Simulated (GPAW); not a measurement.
# Calculated records

### How the form of the self-energy moves the gap of RbBr (Fm-3m)

The structure is cubic, space group Fm-3m (No. 225). Conventional cell: a = 6.854 Å, b = 6.854 Å, c = 6.854 Å, α = 90.00°, β = 90.00°, γ = 90.00°. Rb has 6 Br at 3.43 Å nearest. Nearest to Br lie 6 Rb at 3.43 Å. Farther neighbours and most contacts between anions are not listed.

```
method                                  : DFT, PBE, plane waves, PAW (and 1 further level or step)
program                                 : GPAW 26.7.0
settings of one run                     : cutoff 450 eV, GPAW PAW setups 1.2.1 data release, 4×4×4 k-mesh, nbands 433
cost                                    : 4 runs, 34 min in all on 4 MPI ranks of Intel Xeon Platinum 8259CL at 2.50GHz (Skylake/Cascade Lake), shared host (the runs of this entry)
notes                                   : The database entry behind the starting cell differs from later determinations by our own check (about 0.5 % short). The cell and positions come from the Crystallography Open Database and are kept as given unless a step says otherwise. Limits: no spin-orbit coupling. Bands and cutoff are finite, so the gap is not at the basis limit. The miss can reach some tenths of an eV and take either sign; the mesh is an error of its own.
G0W0, Godby-Needs plasmon pole          : 6.899 eV
G0W0, full frequency, Hilbert transform : 6.983 eV
G0W0, multipole                         : 6.867 eV
known limits                            : not at the basis limit; no spin-orbit coupling
```

G0W0, full frequency, Hilbert transform: +0.083 eV against G0W0, Godby-Needs plasmon pole. G0W0, multipole: −0.032 eV against G0W0, Godby-Needs plasmon pole.

[Paths, hosts, dates, memory and timing lines, banners, echoed tables and standing remarks are left out of the program output.]

[Logs are printed without paths, hosts, clocks, repeated set-up lines and the standing remarks that a program may print on its own settings, such as how far it seeks lower states.]

[Runs of the session that timed out or met a known fault of the program may be left out.]

[Hosts, paths, dates, database ids (printed as entryN), source tags and the programs' standing remarks are cut or masked in the printed files.]
